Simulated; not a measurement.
## V_Br (site 2) in SrBr2 (Pnma), charge +1

One charge state (+1) of a vacancy in SrBr2 (Pnma), run in a cell of 72 host atoms with 1 Br taken out.

Calculated with an electronic-structure code; plane-wave PAW DFT, PBEsol; relaxation and single points of a defect supercell at fixed charge in a uniform background.

## Step 1: Starting point

The cell holds 71 atoms: 24 Sr and 47 Br. Cell: a = 11.228 Å, b = 14.057 Å, c = 15.403 Å, α = 90.0°, β = 90.0°, γ = 90.0°. It derives from SrBr2 (space group Pnma). Nearest the centre at fractional (0.390, 0.583, 0.309): Sr28 at 3.12 Å, Sr50 at 3.12 Å, Sr27 at 3.12 Å, Sr26 at 3.13 Å, Br54 at 3.79 Å, Br30 at 3.79 Å, Br35 at 3.84 Å, Br53 at 3.85 Å. The cell carries charge +1.

As a file:

```xyz
71
Lattice="11.2284 0.0000 0.0000 0.0000 14.0567 0.0000 0.0000 0.0000 15.4034" Properties=species:S:1:pos:R:3 pbc="T T T"
Sr    9.3400    1.1714    1.0496
Sr    1.8883    3.5142    6.6521
Sr    3.7258    1.1714    2.8012
Sr    7.5025    3.5142    4.9005
Br    4.3842    3.5142    4.7567
Br    6.8442    1.1714    2.9450
Br    1.4026    1.1714    4.7745
Br    1.2300    1.1714    0.9059
Br    7.0168    1.1714    6.7780
Br    9.8258    3.5142    2.9272
Br    9.9984    3.5142    6.7958
Br    4.2116    3.5142    0.9236
Sr    9.3400    1.1714    8.7513
Sr    1.8883    3.5142   14.3538
Sr    3.7258    1.1714   10.5029
Sr    7.5025    3.5142   12.6022
Br    4.3842    3.5142   12.4584
Br    6.8442    1.1714   10.6466
Br    1.4026    1.1714   12.4762
Br    1.2300    1.1714    8.6076
Br    7.0168    1.1714   14.4797
Br    9.8258    3.5142   10.6289
Br    9.9984    3.5142   14.4975
Br    4.2116    3.5142    8.6253
Sr    9.3400    5.8570    1.0496
Sr    1.8883    8.1997    6.6521
Sr    3.7258    5.8570    2.8012
Sr    7.5025    8.1997    4.9005
Br    6.8442    5.8570    2.9450
Br    1.4026    5.8570    4.7745
Br    1.2300    5.8570    0.9059
Br    7.0168    5.8570    6.7780
Br    9.8258    8.1997    2.9272
Br    9.9984    8.1997    6.7958
Br    4.2116    8.1997    0.9236
Sr    9.3400    5.8570    8.7513
Sr    1.8883    8.1997   14.3538
Sr    3.7258    5.8570   10.5029
Sr    7.5025    8.1997   12.6022
Br    4.3842    8.1997   12.4584
Br    6.8442    5.8570   10.6466
Br    1.4026    5.8570   12.4762
Br    1.2300    5.8570    8.6076
Br    7.0168    5.8570   14.4797
Br    9.8258    8.1997   10.6289
Br    9.9984    8.1997   14.4975
Br    4.2116    8.1997    8.6253
Sr    9.3400   10.5425    1.0496
Sr    1.8883   12.8853    6.6521
Sr    3.7258   10.5425    2.8012
Sr    7.5025   12.8853    4.9005
Br    4.3842   12.8853    4.7567
Br    6.8442   10.5425    2.9450
Br    1.4026   10.5425    4.7745
Br    1.2300   10.5425    0.9059
Br    7.0168   10.5425    6.7780
Br    9.8258   12.8853    2.9272
Br    9.9984   12.8853    6.7958
Br    4.2116   12.8853    0.9236
Sr    9.3400   10.5425    8.7513
Sr    1.8883   12.8853   14.3538
Sr    3.7258   10.5425   10.5029
Sr    7.5025   12.8853   12.6022
Br    4.3842   12.8853   12.4584
Br    6.8442   10.5425   10.6466
Br    1.4026   10.5425   12.4762
Br    1.2300   10.5425    8.6076
Br    7.0168   10.5425   14.4797
Br    9.8258   12.8853   10.6289
Br    9.9984   12.8853   14.4975
Br    4.2116   12.8853    8.6253
```

Screening for the image-charge correction: ε∞ = (3.26, 3.26, 3.29), ε0 = (6.43, 6.55, 6.35), from a response run on this crystal (DFPT, PBEsol) at that run's own cell.

The cell's shortest repeat is 11.2 Å.

## Step 2: Relaxation, PBEsol

Random displacements of about 0.05 Å break the site symmetry at the start, so that the relaxation can reach a distorted minimum if there is one. Forces are taken at one point at (¼, ¼, ¼). The cell holds 1 electron fewer than the neutral one, with a uniform background that keeps it neutral on the whole.

The input, qp1.relax/input.yaml:

```yaml
crystal:
  lattice:
    - [11.2283681, 0.0, 0.0]
    - [0.0, 4.68556281, 0.0]
    - [0.0, 0.0, 7.70168959]
  atoms:
    - { symbol: Sr, position: [0.83182333, 0.25, 0.13628497] }
    - { symbol: Sr, position: [0.16817667, 0.75, 0.86371503] }
    - { symbol: Sr, position: [0.33182333, 0.25, 0.36371503] }
    - { symbol: Sr, position: [0.66817667, 0.75, 0.63628497] }
    - { symbol: Br, position: [0.39045606, 0.75, 0.61762279] }
    - { symbol: Br, position: [0.60954394, 0.25, 0.38237721] }
    - { symbol: Br, position: [0.12491414, 0.25, 0.6199282] }
    - { symbol: Br, position: [0.10954394, 0.25, 0.11762279] }
    - { symbol: Br, position: [0.62491414, 0.25, 0.8800718] }
    - { symbol: Br, position: [0.87508586, 0.75, 0.3800718] }
    - { symbol: Br, position: [0.89045606, 0.75, 0.88237721] }
    - { symbol: Br, position: [0.37508586, 0.75, 0.1199282] }
  supercell: [1, 3, 2]
  defects: [{ vacancy: 28 }]
total_charge: 1
basis:
  ecutwfc: 420
  xc_grid: 2
hamiltonian:
  xc: pbesol
  pseudopotentials: { kind: paw, paw: { folder: soft_1 }, xc_functional: pbe }
kpoints:
  mp_grid: { grid: [1, 1, 1], shift: [0.25, 0.25, 0.25] }
scf:
  occupations: { method: fixed }
  max_iter: 80
output:
  forces: true
  charged_corrections: { epsilon: [3.26, 3.26, 3.29], static_epsilon: [6.43, 6.55, 6.35] }
relax:
  f_tol: 0.02
  max_steps: 80
  random_displacement: { amplitude: 0.05, seed: 1324 }
checkpoint:
  write: "../qp1.relax.run"
  compress: false
  write_wavefunctions: true
  write_every: 100000
```

Launch:

```sh
dft run input.yaml --threads 4 --pin off --max-ram 15073MiB --backend cpu --events-out ev --progress --plain --runs-dir out
```

Numbers of over 12 decimals in the logs are rounded to 6 here.

Log:

```text
[... repeated set-up lines and file paths are left out, and long positions are rounded to six places ...]
Engine: dft, aarch64-unknown-linux-gnu
Pseudopotentials: kind: paw
Pseudopotential: Sr, paw, valence charge 10, recommended cutoff 420 eV (normal), soft_1/Sr.paw
Pseudopotential: Br, paw, valence charge 7, recommended cutoff 420 eV (normal), soft_1/Br.paw
Functional definition: PBEsol
  exchange = pbesol_x
  correlation = pbesol_c
Crystal: 71 atoms, lattice volume = 2431.172 Å³
Basis set: ecut = 420 eV, 47533 PW (Γ), exchange–correlation on 160×192×216 points (8 copies of the dense FFT grid, shifted against one another)
Bands: 355, of which v1, the nominal top of the filled ones, is band 284 counted from 1 (283 counted from 0)
Symmetry: 1 space group operations
k-points: 1
Non-local potential: Sr, projectors of the file, l = 0: 3, l = 1: 2, l = 2: 2
Non-local potential: Br, projectors of the file, l = 0: 2, l = 1: 2, l = 2: 2
PAW form: soft (Blöchl's): semilocal exchange-correlation on the pseudo side does not see the compensation charge
PAW frozen core: Sr, regenerated for the run's functional, and the local potential with it (the file was generated under x = pbe(κ = 0.804, μ = 0.219515), c = pbe(β = 0.066725))
PAW frozen core: Br, regenerated for the run's functional, and the local potential with it (the file was generated under x = pbe(κ = 0.804, μ = 0.219515), c = pbe(β = 0.066725))
PAW one-centre angular grid: Sr, 110 points (default); XC on 64 Gauss nodes
PAW one-centre angular grid: Br, 110 points (default); XC on 64 Gauss nodes
Initial density: superposition of atomic densities (chi_scale 0.1, normalization cell, long waves kept (reshape's long-wave potential 0.21 eV rms))
Initial wavefunctions: pseudopotential atomic-orbital guess
Functional: x = pbesol(κ = 0.804, μ = 0.123457), c = pbesol(β = 0.046)
SCF iter   1: F=—  HF=-212617.728243 eV  |F-HF|=—  |Δ(HF+E_count)|=         —  Δρ=3.81e-2  dr2=9.06e1  ethr=3.10e-3  ⟨swp⟩=9.0  Hψ=1415  notcnv=0  defer=70
preconditioner: auto → Resta (q_TF=auto, 2.141 Å⁻¹)  ε∞=3.5  [insulator: Δε(μ)=2.084 eV  Ē_g=9.173 eV  n_scr=396 (ndim 8)  ℏωp=14.6 eV  f_vac=0.013  ε∞_Penn≈3.5]
SCF iter   2: F=—  HF=-212589.821208 eV  |F-HF|=—  |Δ(HF+E_count)|=    2.79e1  Δρ=1.46e-2  dr2=1.46e1  ethr=3.10e-3  ⟨swp⟩=6.0  Hψ=954  notcnv=0  defer=68
SCF iter   3: F=—  HF=-212584.333641 eV  |F-HF|=—  |Δ(HF+E_count)|=    5.49e0  Δρ=5.16e-3  dr2=1.31e0  ethr=2.57e-3  ⟨swp⟩=4.0  Hψ=656  notcnv=0  defer=69
SCF iter   4: F=—  HF=-212584.229282 eV  |F-HF|=—  |Δ(HF+E_count)|=   1.04e-1  Δρ=1.33e-3  dr2=8.61e-2  ethr=2.31e-4  ⟨swp⟩=5.0  Hψ=558  notcnv=0  defer=69
SCF iter   5: F=—  HF=-212584.276184 eV  |F-HF|=—  |Δ(HF+E_count)|=   4.69e-2  Δρ=4.22e-4  dr2=1.01e-2  ethr=1.52e-5  ⟨swp⟩=4.0  Hψ=450  notcnv=0  defer=69
SCF iter   6: F=—  HF=-212584.293317 eV  |F-HF|=—  |Δ(HF+E_count)|=   1.71e-2  Δρ=1.50e-4  dr2=1.28e-3  ethr=1.78e-6  ⟨swp⟩=5.0  Hψ=559  notcnv=0  defer=69
SCF iter   7: F=—  HF=-212584.296768 eV  |F-HF|=—  |Δ(HF+E_count)|=   3.45e-3  Δρ=3.94e-5  dr2=8.30e-5  ethr=2.26e-7  ⟨swp⟩=4.0  Hψ=620  notcnv=0  defer=69
SCF iter   8: F=—  HF=-212584.297050 eV  |F-HF|=—  |Δ(HF+E_count)|=   2.82e-4  Δρ=1.34e-5  dr2=1.15e-5  ethr=1.76e-9  ⟨swp⟩=5.0  Hψ=1474  notcnv=0
SCF iter   9: F=-212584.297087 eV  HF=-212584.297084 eV  |F-HF|=3.66e-6  |Δ(HF+E_count)|=   3.40e-5  Δρ=4.06e-6  dr2=1.14e-6  ethr=1.76e-9  ⟨swp⟩=4.0  Hψ=1190  notcnv=0
SCF 1 converged in 9 iterations: F = -212584.297087 eV  dr2 = 1.14e-6
  greatest PAW one-centre occupation: 0.986 electrons in one spin orbital (limit 2), on the Sr atom at site 49 (counted from 0), in its partial waves of l = 0
relax step   1: F+E_penalty+E_count = -212584.29708750 eV  Δ(F+E_penalty+E_count) = +0.000e0 eV  max|allowed force component| = 8.307e-1 eV/Å  Δτ_max = 0.0000 Å  (9 SCF iters, dr2 threshold 1.00e-5 eV, accepted)
[... the SCF cycles and remarks between the steps are left out from here to the last step ...]
relax step   2: F+E_penalty+E_count = -212585.05823035 eV  Δ(F+E_penalty+E_count) = -7.611e-1 eV  max|allowed force component| = 2.000e-1 eV/Å  Δτ_max = 0.1947 Å  (7 SCF iters, dr2 threshold 4.31e-5 eV, accepted)
relax step   3: F+E_penalty+E_count = -212585.24794982 eV  Δ(F+E_penalty+E_count) = -1.897e-1 eV  max|allowed force component| = 8.421e-2 eV/Å  Δτ_max = 0.2000 Å  (7 SCF iters, dr2 threshold 2.50e-6 eV, accepted)
relax step   4: F+E_penalty+E_count = -212585.28284003 eV  Δ(F+E_penalty+E_count) = -3.489e-2 eV  max|allowed force component| = 3.443e-2 eV/Å  Δτ_max = 0.1493 Å  (7 SCF iters, dr2 threshold 4.43e-7 eV, accepted)
relax step   5: F+E_penalty+E_count = -212585.28496708 eV  Δ(F+E_penalty+E_count) = -2.127e-3 eV  max|allowed force component| = 2.768e-2 eV/Å  Δτ_max = 0.0391 Å  (6 SCF iters, accepted)
SCF iter   1: F=—  HF=-212585.285356 eV  |F-HF|=—  |Δ(HF+E_count)|=         —  Δρ=1.54e-4  dr2=8.76e-4  ethr=1.01e-6  ⟨swp⟩=6.0  Hψ=965  notcnv=0  defer=69
SCF iter   2: F=—  HF=-212585.285135 eV  |F-HF|=—  |Δ(HF+E_count)|=   2.21e-4  Δρ=6.86e-5  dr2=1.30e-4  ethr=1.54e-7  ⟨swp⟩=2.0  Hψ=528  notcnv=0  defer=69
SCF iter   3: F=—  HF=-212585.285108 eV  |F-HF|=—  |Δ(HF+E_count)|=   2.79e-5  Δρ=1.65e-5  dr2=4.90e-6  ethr=2.30e-8  ⟨swp⟩=3.0  Hψ=530  notcnv=0  defer=69
SCF iter   4: F=—  HF=-212585.285354 eV  |F-HF|=—  |Δ(HF+E_count)|=   2.47e-4  Δρ=2.86e-6  dr2=4.40e-7  ethr=8.62e-10  ⟨swp⟩=2.0  Hψ=574  notcnv=0  defer=69
SCF iter   5: F=-212585.285355 eV  HF=-212585.285355 eV  |F-HF|=1.16e-7  |Δ(HF+E_count)|=   3.10e-7  Δρ=1.01e-6  dr2=5.31e-8  ethr=1.76e-11  ⟨swp⟩=5.0  Hψ=1298  notcnv=0
SCF 6 converged in 5 iterations: F = -212585.285355 eV  dr2 = 5.31e-8
relax step   6: F+E_penalty+E_count = -212585.28535486 eV  Δ(F+E_penalty+E_count) = -3.878e-4 eV  max|allowed force component| = 2.636e-3 eV/Å  Δτ_max = 0.0070 Å  (5 SCF iters, accepted)
NSCF: frozen V_eff on 1 k-points
the band table was solved once a step of the walk had ended and its energy, with any forces and stress, was formed, with the checks that follow a solve (1907 applications of the Hamiltonian). They found nothing against the state; [...]
SCF converged after 5 iterations
Free energy (F): -212585.285355 eV
Harris-Foulkes:  -212585.285355 eV  (|F-HF|=1.16e-7)
Internal energy: -212585.285355 eV  (E = F + TS)
E sigma→0 (E₀):  -212585.285355 eV
Fermi energy:    2.678179 eV
--- Per-component energies (eV) ---
  E_band       = -3770.768828
  E_kinetic    = 11796.198482
  E_local      = -29032.638198  (includes V_loc(G=0)·N_el)
  E_nonlocal   = 8060.832624
  E_hartree    = 7787.435468
  E_xc         = -13352.006921
  E_vxc        = -8880.265075  (∫ρ·V_xc dr)
  E_paw        = -170003.074255  (= ΣΔE_a)
  E_vpaw       = -1289.770571  (= ΣTr[D̂ρ^β])
  E_aug_tail   = -0.000398  (compensation charges beyond the density's cutoff)
  E_ewald      = -27849.593241
  E_core_change = 7.561083  (= ΣΔE_core)
  E_smearing   = -0.000000  (= −TS)
  E_closure    = -0.000000  (closes the sum)
  E_deformation_potential = 10.673072  (in the stress; not in F)
  Σ components = -212585.285355   (vs F -212585.285355, Δ=0.00e0)
--- Forces (eV/Å), atoms counted from 1 ---
  atom   1  Sr     0.00061177     0.00006180     0.00263764
  atom   2  Sr    -0.00043943     0.00149437    -0.00134939
  [... 23 atoms left out ...]
  atom  26  Sr     0.00002542    -0.00048755     0.00040791
  atom  27  Sr     0.00057912    -0.00009130     0.00067378
  atom  28  Sr     0.00083759    -0.00075342    -0.00012972
  atom  29  Br    -0.00013695    -0.00033969    -0.00033856
  atom  30  Br     0.00072628    -0.00013023     0.00000943
  [... 4 atoms left out ...]
  atom  35  Br    -0.00131490     0.00045285     0.00017233
  [... 11 atoms left out ...]
  atom  47  Br    -0.00017470     0.00006831     0.00102883
  [... 2 atoms left out ...]
  atom  50  Sr     0.00066942    -0.00061226     0.00057224
  [... 2 atoms left out ...]
  atom  53  Br    -0.00025978     0.00042564    -0.00040759
  atom  54  Br     0.00028810     0.00112369    -0.00026856
  [... 17 atoms left out ...]
  max |Σ_I F_I| component: 1.07e-4 eV/Å
--- Charged-cell corrections in eV (Makov–Payne, q = +1.000 e, ε = [6.430, 6.550, 6.350]) ---
  F (periodic)     = -212585.285355  (uncorrected; the corrections below are reported, never added to it)
  E_corr1          = +0.229233  (monopole, q²α_M/2ε̄L, of the cell on which ε is isotropic)
  F Makov-Payne    = -212585.056122  (F + E_corr1; no measured alignment; for a localised charge, not one spread in a band: unchecked)
  no potential alignment in this run, which stands beside a crystal: run the host's input off dft write-host-input, and read the two finished runs by dft place-levels (neither reads a slab, a wire or a sheet, whose cell leaves a vacuum)
--- Band table (eV) ---
  k-point 0: bands = ["-30.5892", "-30.5863", "-30.5858", "-30.4701", [... 347 left out ...] "9.3756", "9.3938", "9.4021", "9.4154"]
--- Relaxed structure (6 steps of the walk, 6 accepted, 0 SCFs on fresh bases) ---
  F+E_penalty+E_count = -212585.28535486 eV   max|allowed force component| = 2.636e-3 eV/Å
  atoms:
    - { symbol: Sr, position: [0.830466, 0.083202, 0.068901] }
    - { symbol: Sr, position: [0.168711, 0.250829, 0.429414] }
    [... 23 atoms left out ...]
    - { symbol: Sr, position: [0.159207, 0.583084, 0.453209] }
    - { symbol: Sr, position: [0.334625, 0.401426, 0.168528] }
    - { symbol: Sr, position: [0.690812, 0.583167, 0.319445] }
    - { symbol: Br, position: [0.605289, 0.425604, 0.195261] }
    - { symbol: Br, position: [0.162019, 0.433677, 0.315263] }
    [... 4 atoms left out ...]
    - { symbol: Br, position: [0.371612, 0.583157, 0.070820] }
    [... 11 atoms left out ...]
    - { symbol: Br, position: [0.378318, 0.583137, 0.560725] }
    [... 2 atoms left out ...]
    - { symbol: Sr, position: [0.334792, 0.765012, 0.168385] }
    [... 2 atoms left out ...]
    - { symbol: Br, position: [0.605391, 0.740746, 0.195211] }
    - { symbol: Br, position: [0.162519, 0.732418, 0.315238] }
    [... 17 atoms left out ...]
```

Wall time 3.7 min (4 threads of Arm Neoverse V2, shared host); peak memory 4.3 GiB; 15 min of CPU time.

Relaxation path:

```
step  energy less that of the first step (eV)  largest force component (eV/Å)
   1                                   0.0000                          0.8307
   2                                  -0.7611                          0.2000
   3                                  -0.9509                          0.0842
   4                                  -0.9858                          0.0344
   5                                  -0.9879                          0.0277
   6                                  -0.9883                          0.0026
```

The atoms that moved most (Å, from the sites as typed, ahead of the random displacement, the mean shift of all atoms taken out):

```
atom      dx      dy      dz  length
Br54   0.421  -0.245   0.084   0.494
Br30   0.415   0.242   0.085   0.488
Sr26  -0.102  -0.001   0.332   0.347
Sr50   0.032   0.213  -0.204   0.297
Sr27   0.030  -0.212  -0.202   0.294
Sr28   0.253   0.000   0.023   0.254
Br59   0.034   0.122  -0.159   0.204
Br12   0.034  -0.120  -0.158   0.201
```

The largest force component ends at 0.0026 eV/Å, within the tolerance of 0.02 eV/Å. The energy fell by 0.99 eV, counted from the randomly displaced start.

Neighbours of the ideal centre at the end:

```
atom  distance (Å)
Br54         3.309
Br30         3.319
Sr28         3.376
Sr50         3.405
Sr27         3.406
Sr26         3.419
Br35         3.672
Br53         3.712
Br29         3.714
```

(Part 1 of 2 ends here.)

[Logs are printed without paths, hosts, clocks, repeated set-up lines and the standing remarks that a program may print on its own settings, such as how far it seeks lower states.]

[Hosts, paths, dates, database ids (printed as entryN), source tags and the programs' standing remarks are cut or masked in the printed files.]

[A defect's name tells the site on which it was built; relaxed atoms can leave that site.]

[For some hosts the program warned that the k-mesh of the response run may be too coarse for force constants and the static dielectric constant; such warnings are not shown here.]
